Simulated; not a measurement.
# Angle-resolved view of bilayer T-CdI2, part 2 of 2

Aim: the bands that angle-resolved photoemission would see on bilayer T-CdI2, and the vacuum level. Spin–orbit coupling is left out of the bands unless a step names it.

DFT, PBEsol, plane-wave PAW, default files, scalar-relativistic.

So far, gap on the k-mesh (eV): step 2 (relaxing the atoms) 2.40; step 3 (layer-resolved bands, DOS and potential) 2.40; step 4 (field of 0.05 V/Å) 2.39; step 5 (field of 0.1 V/Å) 2.37.

## 6. Field of 0.2 V/Å

A field of 0.2 V/Å is put across the sheets, as a gate would, with the atoms held; the dipole correction keeps the images out.

Input file input.yaml:

```yaml
crystal:
  lattice:
    - [4.2440000002, 0.0, 0.0]
    - [-2.1220000001, 3.6754118138, 0.0]
    - [0.0, 0.0, 25.2775256]
  atoms:
    - { symbol: I, position: [0.3333333333, 0.6666666667, 0.6943067769] }
    - { symbol: Cd, position: [0.0, 0.0, 0.6278310515] }
    - { symbol: I, position: [0.6666666667, 0.3333333333, 0.5614941576] }
    - { symbol: I, position: [0.3333333333, 0.6666666667, 0.4385058424] }
    - { symbol: Cd, position: [0.0, 0.0, 0.3721689485] }
    - { symbol: I, position: [0.6666666667, 0.3333333333, 0.3056932231] }
kpoints:
  mp_grid: { grid: [6, 6, 1] }
  band_path:
    path:
      - [0.3333333333333, 0.3333333333333, 0.0]
      - [0.0, 0.0, 0.0]
      - [0.5, 0.0, 0.0]
      - [0.3333333333333, 0.3333333333333, 0.0]
    npoints: 16
scf:
  occupations: { method: fermi_dirac, width: 0.02 }
  n_extra_bands: 12
hamiltonian:
  xc: pbesol
  pseudopotentials: { kind: paw }
output:
  forces: true
  write_potential: true
  volumetric_format: []
  fatbands: true
efield:
  axis: 3
  dipole_correction: true
  amplitude: 0.2
```

On the command line:

```
dft run input.yaml --threads 4 --pin off --max-ram 11264MiB --backend cpu --events-out ev --progress --plain --runs-dir out
```

Run time: 43 s. Hardware: 4 threads of Arm Neoverse V1, shared host; peak memory 1.2 GiB; 2.8 min of CPU time.

Numbers from this step:

| Item | Value |
| --- | --- |
| free energy | -46100.6102 eV |
| gap on the k-mesh | 2.289 eV |
| gap on the path | 2.282 eV |
| least direct gap on the path | 2.435 eV |
| valence top on path | 0.0076 eV |
| dipole of the cell along the normal | 0.184 e*A |

Electronic bands along the path, in eV, zero at the valence-band maximum; v1 is the highest filled band, c1 the lowest empty one:

```tsv
point	v4	v3	v2	v1	c1	c2
K	-1.02	-0.99	-0.37	-0.33	2.77	3.39
halfway	-0.73	-0.68	-0.45	-0.08	3.18	3.42
Γ	-0.24	-0.24	-0.01	-0.01	2.57	3.29
halfway	-0.83	-0.35	-0.20	-0.04	2.93	3.39
M	-0.71	-0.50	-0.42	-0.14	2.29	2.58
halfway	-0.85	-0.82	-0.44	-0.28	2.73	3.00
K	-1.02	-0.99	-0.37	-0.33	2.77	3.39
```

Side by side:

```tsv
quantity	this run	base run	difference
gap on the k-mesh (eV)	2.2894	2.4029	-0.114
```

One result that differs is the gap on the k-mesh, 2.29 eV against 2.40 eV.

## 7. Field of 0.3 V/Å

A field of 0.3 V/Å is put across the sheets, as a gate would, with the atoms held; the dipole correction keeps the images out.

input.yaml: that of step 6 with these lines changed.

```diff
@@ -35,2 +35,2 @@
   dipole_correction: true
-  amplitude: 0.2
+  amplitude: 0.3
```

Elapsed: 43 s, on 4 threads; peak memory 1.2 GiB.

Numbers from this step:

| Quantity | Value |
| --- | --- |
| free energy | -46100.6333 eV |
| Fermi energy | 1.660 eV |
| gap on the k-mesh | 2.189 eV |
| gap on the path | 2.179 eV |
| least direct gap on the path | 2.345 eV |
| valence top on path | 0.0102 eV |
| dipole of the cell along the normal | 0.277 e*A |

Electronic bands along the path, in eV, zero at the valence-band maximum; v1 is the highest filled band, c1 the lowest empty one:

```tsv
point	v4	v3	v2	v1	c1	c2
K	-1.11	-1.05	-0.41	-0.35	2.69	3.36
halfway	-0.77	-0.72	-0.47	-0.11	3.07	3.42
Γ	-0.29	-0.29	0.00	0.00	2.50	3.26
halfway	-0.87	-0.44	-0.24	-0.04	2.85	3.37
M	-0.80	-0.59	-0.42	-0.15	2.19	2.57
halfway	-0.94	-0.90	-0.46	-0.30	2.62	2.99
K	-1.11	-1.05	-0.41	-0.35	2.69	3.36
```

The two runs compared:

```tsv
quantity	this run	base run	difference
gap on the k-mesh (eV)	2.1894	2.4029	-0.213
```

One result that differs is the gap on the k-mesh, 2.19 eV against 2.40 eV.

## 8. Field of 0.4 V/Å

A field of 0.4 V/Å is put across the sheets, as a gate would, with the atoms held; the dipole correction keeps the images out.

input.yaml: that of step 7 with these lines changed.

```diff
@@ -35,2 +35,2 @@
   dipole_correction: true
-  amplitude: 0.3
+  amplitude: 0.4
```

Elapsed: 44 s, on 4 threads; peak memory 1.2 GiB; 2.8 min of CPU time.

This step gave:

```yaml
free_energy: -46100.6655 eV
fermi_energy: 1.661 eV
gap_on_the_k_mesh: 2.075 eV
gap_on_the_path: 2.068 eV
least_direct_gap_on_the_path: 2.244 eV
valence_top_on_path: 0.0066 eV
dipole_of_the_cell_along_the_normal: 0.369 e*A
```

Electronic bands along the path, in eV, zero at the valence-band maximum; v1 is the highest filled band, c1 the lowest empty one:

```tsv
point	v4	v3	v2	v1	c1	c2	c3
K	-1.21	-1.14	-0.45	-0.37	2.60	3.33	5.52
halfway	-0.86	-0.75	-0.49	-0.15	2.95	3.41	4.99
Γ	-0.33	-0.33	0.00	0.00	2.40	3.22	3.93
halfway	-0.91	-0.55	-0.28	-0.05	2.74	3.35	4.61
M	-0.91	-0.70	-0.43	-0.17	2.08	2.56	4.56
halfway	-1.03	-0.98	-0.49	-0.32	2.51	2.98	5.25
K	-1.21	-1.14	-0.45	-0.37	2.60	3.33	5.52
```

The two runs compared:

```tsv
quantity	this run	base run	difference
gap on the k-mesh (eV)	2.0750	2.4029	-0.328
```

One result that differs is the gap on the k-mesh, 2.07 eV against 2.40 eV.

## 9. Results

| Property | Result |
| --- | --- |
| ionisation potential | 6.29 eV |
| electron affinity (Kohn–Sham) | 3.88 eV |

What this shows: The valence top of bilayer T-CdI2 lies 6.29 eV below the vacuum and the lowest empty level 3.88 eV. The gap on the path is indirect, from a point between Γ and M to M. At 21.2 eV the valence spectrum has its highest listed peaks within 9.95 eV at 0.3 eV (I 5p), 0.7 eV (I 5p), 1.4 eV (I 5p), 1.9 eV (I 5p) and 7.4 eV (Cd 4d). At 1486.7 eV the valence spectrum has its highest listed peak within 13 eV at 7.4 eV (Cd 4d). The shell named is the one with most of the intensity, cross sections included, not always the one with most states there. In the main run, from 1486.7 eV towards hard X-rays the I 5s share grows by 20 points, as its cross section falls more slowly with photon energy than those of the shells it gains on. With a field of 0.4 V/Å along the normal, the gap moves from 2.40 to 2.07 eV. The in-plane lattice is the parent's, not this functional's own, and band edges are sensitive to such strain. Semilocal functionals put filled localised shells such as Cd 4d too near the top of the filled states. Spin–orbit coupling is left out, which matters for the heavy atoms here. The affinity uses the Kohn–Sham gap, which is too small, so the true affinity is lower and the true ionisation potential usually higher.

[Logs are printed without paths, hosts, clocks, repeated set-up lines and the standing remarks that a program may print on its own settings, such as how far it seeks lower states.]

[Hosts, paths, dates, database ids (printed as entryN), source tags and the programs' standing remarks are cut or masked in the printed files.]

[Maps of the electrostatic potential energy from the program leave out the sawtooth potential of an applied field or a dipole correction, so their vacuum need not be flat; work functions include it.]
